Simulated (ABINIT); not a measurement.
**BeSe (F-43m): G0W0 with and without spin-orbit coupling**

Is the spin-orbit change of the gap of BeSe (F-43m) the same in DFT and in GW?

Main program and level: ABINIT 10.8.3; PBE and many-body steps on it, plane waves.

Most raw output is cut from this account.

The database entry behind the starting cell differs from later determinations by our own check (about 1.3 % short), so it need not match the best structure at ambient conditions.

### 1. Set-up

It takes space group F-43m (No. 216, cubic). Conventional cell: a = 5.070 Å, b = 5.070 Å, c = 5.070 Å, α = 90.00°, β = 90.00°, γ = 90.00°. Nearest to Be lie 4 Se at 2.20 Å. Se has 4 Be at 2.20 Å nearest. Farther neighbours and most contacts between anions are not listed.

The cell and positions come from the Crystallography Open Database and are kept as given unless a step says otherwise.

### 2. Empty states on the mesh, 4×4×4 mesh, 40 bands

This step: ABINIT 10.8.3; DFT, PBE, plane waves, norm-conserving pseudopotentials.

The sums over transitions need many empty states on a uniform mesh; this step solves for them.

Contents of run.abi:

```
acell 3*1.0 Angstrom
rprim 
  -0.000000000000 2.535000000000 2.535000000000
  2.535000000000 0.000000000000 2.535000000000
  2.535000000000 2.535000000000 -0.000000000000
ntypat 2
znucl 4 34
natom 2
typat 1 2
xred 
  0.000000000000 0.000000000000 0.000000000000
  0.250000000000 0.250000000000 0.250000000000
pp_dirpath "pseudos"
pseudos "Be.upf, Se.upf"
ecut 49
ngkpt 4 4 4
nshiftk 1
shiftk 0 0 0
kptopt 1
chksymbreak 0
iscf -2
irdden 1
istwfk *1
nband 40
nbdbuf 4
tolwfr 1e-09
nstep 60
prtvol 0
indata_prefix "in"
outdata_prefix "out"
tmpdata_prefix "tmp"
```

On the command line:

```sh
$ OMP_NUM_THREADS=1 mpirun -n 4 abinit run.abi > log
```

Elapsed: 7 s, on 4 MPI ranks of Arm Neoverse V1, shared host; peak memory 0.27 GiB; 28 s of CPU time.

Numbers from this step:

| Item | Value |
| --- | --- |
| gap | 2.536 eV |
| k of the valence top | 0, 0, 0 |
| k of the conduction bottom | 0.5, 0.5, 0 |
| least direct gap | 4.698 eV |
| k points computed | 8 |
| lowest point of the top converged band, above the valence top | 34.71 eV |

On this mesh the gap is 2.536 eV.

The density comes from a self-consistent run that is not shown.

### 3. Screening, 4×4×4 mesh, 36 bands, screening to 98 eV

The RPA dielectric matrix is built and inverted for each q.

This step: RPA screening on PBE, plane waves, norm-conserving pseudopotentials.

Changes to run.abi since step 2:

```diff
@@ -20,10 +20,11 @@
 chksymbreak 0
-iscf -2
-irdden 1
 istwfk *1
-nband 40
-nbdbuf 4
-tolwfr 1e-09
-nstep 60
-prtvol 0
+occopt 1
+irdwfk 1
+optdriver 3
+nband 36
+ecuteps 3.6
+inclvkb 0
+awtr 1
+symchi 1
 indata_prefix "in"
```

Elapsed: 6.3 s, on 4 MPI ranks; peak memory 0.49 GiB.

Numbers from this step:

- ε∞ with local fields, on this mesh, along the program's q direction: 7.867
- the same without local fields: 9.075
- plasma frequency: 34.42 eV
- plane waves in the screening matrix: 65

Local fields lower ε∞ by 13 %. On a Γ-centred mesh this coarse the value itself is usually too large, while a short band sum pulls it down.

### 4. Scalar-relativistic

The self-energy is evaluated for the states that the input lists, and the levels follow from it, in one-shot runs by the linearised quasiparticle equation.

This step: G0W0 on PBE, plane waves, norm-conserving pseudopotentials.

Changes to run.abi since step 3:

```diff
@@ -23,8 +23,17 @@
 irdwfk 1
-optdriver 3
+optdriver 4
 nband 36
+gwcalctyp 0
+ecutsigx 49
+symsigma 1
+nkptgw 2
+kptgw 
+  0.0000000000 0.0000000000 0.0000000000
+  0.5000000000 0.5000000000 0.0000000000
+bdgw 
+  12 18
+  13 16
 ecuteps 3.6
-inclvkb 0
-awtr 1
-symchi 1
+irdscr 1
+ppmodel 1
 indata_prefix "in"
```

Elapsed: 3.3 s, on 4 MPI ranks; peak memory 0.59 GiB.

This step gave:

- G0W0 gap on the points computed: 3.271 eV
- starting gap on the mesh: 2.536 eV
- k of the valence top: 0, 0, 0
- k of the conduction bottom: 0.5, 0.5, 0
- Z at the valence top: 0.818
- Z at the conduction bottom: 0.834
- least direct G0W0 gap on the computed points: 5.749 eV

The gap on the mesh goes from 2.54 eV to 3.27 eV, a correction of +0.74 eV.

### 5. Empty states on the mesh, 4×4×4 mesh, 78 bands

This step: DFT, PBE with spin-orbit coupling, plane waves, norm-conserving pseudopotentials.

Changes to run.abi since step 4:

```diff
@@ -15,2 +15,3 @@
 ecut 49
+nspinor 2
 ngkpt 4 4 4
@@ -20,20 +21,10 @@
 chksymbreak 0
+iscf -2
+irdden 1
 istwfk *1
-occopt 1
-irdwfk 1
-optdriver 4
-nband 36
-gwcalctyp 0
-ecutsigx 49
-symsigma 1
-nkptgw 2
-kptgw 
-  0.0000000000 0.0000000000 0.0000000000
-  0.5000000000 0.5000000000 0.0000000000
-bdgw 
-  12 18
-  13 16
-ecuteps 3.6
-irdscr 1
-ppmodel 1
+nband 78
+nbdbuf 6
+tolwfr 1e-09
+nstep 60
+prtvol 0
 indata_prefix "in"
```

It took 31 s on 4 MPI ranks; peak memory 0.35 GiB.

Numbers from this step:

```
gap                                                           : 2.388 eV
k of the valence top                                          : 0, 0, 0
k of the conduction bottom                                    : 0.5, 0.5, 0
least direct gap                                              : 4.555 eV
k points computed                                             : 8
lowest point of the top converged band, above the valence top : 34.56 eV
```

On this mesh the gap is 2.388 eV.

The density comes from a self-consistent run that is not shown, made with spin-orbit coupling and fully relativistic files.

### 6. Screening, 4×4×4 mesh, 72 bands, screening to 98 eV

This step: RPA screening on PBE with spin-orbit coupling, plane waves, norm-conserving pseudopotentials.

Changes to run.abi since step 5:

```diff
@@ -21,10 +21,11 @@
 chksymbreak 0
-iscf -2
-irdden 1
 istwfk *1
-nband 78
-nbdbuf 6
-tolwfr 1e-09
-nstep 60
-prtvol 0
+occopt 1
+irdwfk 1
+optdriver 3
+nband 72
+ecuteps 3.6
+inclvkb 0
+awtr 1
+symchi 1
 indata_prefix "in"
```

Run time: 45 s. Hardware: 4 MPI ranks; peak memory 1.2 GiB.

This step gave:

```
ε∞ with local fields, on this mesh, along the program's q direction : 7.883
the same without local fields                                       : 9.092
plasma frequency                                                    : 34.42 eV
plane waves in the screening matrix                                 : 65
```

### 7. With spin-orbit coupling

This step: G0W0 on PBE with spin-orbit coupling, plane waves, norm-conserving pseudopotentials.

Changes to run.abi since step 6:

```diff
@@ -24,8 +24,17 @@
 irdwfk 1
-optdriver 3
+optdriver 4
 nband 72
+gwcalctyp 0
+ecutsigx 49
+symsigma 0
+nkptgw 2
+kptgw 
+  0.0000000000 0.0000000000 0.0000000000
+  0.5000000000 0.5000000000 0.0000000000
+bdgw 
+  25 32
+  25 32
 ecuteps 3.6
-inclvkb 0
-awtr 1
-symchi 1
+irdscr 1
+ppmodel 1
 indata_prefix "in"
```

Run time: 51 s. Hardware: 4 MPI ranks; peak memory 1.4 GiB.

This step gave:

| Quantity | Value |
| --- | --- |
| G0W0 gap on the points computed | 3.131 eV |
| starting gap on the mesh | 2.388 eV |
| k of the valence top | 0, 0, 0 |
| k of the conduction bottom | 0.5, 0.5, 0 |
| Z at the valence top | 0.819 |
| Z at the conduction bottom | 0.834 |
| least direct G0W0 gap on the computed points | 5.614 eV |

Against G0W0 in ABINIT (4×4×4 mesh, 36 bands, screening to 98 eV, Godby-Needs plasmon pole), the gap moves by −0.140 eV.

### 8. The runs together

Times are wall times on 4 MPI ranks of Arm Neoverse V1, shared host, good to a factor of about two. A run's time includes the screening step that it read.

| run | mesh | bands | screening cutoff (eV) | DFT gap (eV) | gap on the mesh (eV) | direct (eV) | ε∞ used | time |
| --- | --- | --- | --- | --- | --- | --- | --- | --- |
| scalar-relativistic | 4×4×4 | 36 | 98 | 2.536 | 3.271 | 5.749 | 7.87 | 9.6 s |
| with spin-orbit coupling | 4×4×4 | 72 | 98 | 2.388 | 3.131 | 5.614 | 7.88 | 96 s |

### 9. What came out

```yaml
scalar_relativistic: 3.271 eV
with_spin_orbit_coupling: 3.131 eV
known_limits: not at the basis limit; screening head approximate; no spin-orbit coupling in some runs; coarse k mesh
```

**Reading.** With spin-orbit coupling: −0.140 eV against scalar-relativistic, −0.148 eV of it in the start. Bands and cutoff are finite, so the gap is not at the basis limit. The miss can reach some tenths of an eV and take either sign; the mesh is an error of its own. In the G0W0 runs levels were corrected at 2 k points alone, so a gap called «on the mesh» is the least over those, and an edge elsewhere would be missed. The 4×4×4 mesh is coarse for this cell, which bears on the long-range parts of exchange and screening. The long-wavelength limit of the screening leaves out the non-local commutator, which shifts ε∞.

[Paths, hosts, dates, memory and timing lines, banners, echoed tables and standing remarks are left out of the program output.]

[Logs are printed without paths, hosts, clocks, repeated set-up lines and the standing remarks that a program may print on its own settings, such as how far it seeks lower states.]

[Runs of the session that timed out or met a known fault of the program may be left out.]

[Hosts, paths, dates, database ids (printed as entryN), source tags and the programs' standing remarks are cut or masked in the printed files.]

[G0W0 gaps are taken among the corrected bands and points alone; a level outside them can change the order at an edge.]

[Where the unnamed code stands beside ABINIT at settings called matched, ABINIT's density can come from a denser mesh and the files from another edition; pairs whose starting gaps differed by over 0.03 eV were left out, so agreement reads better than it is.]
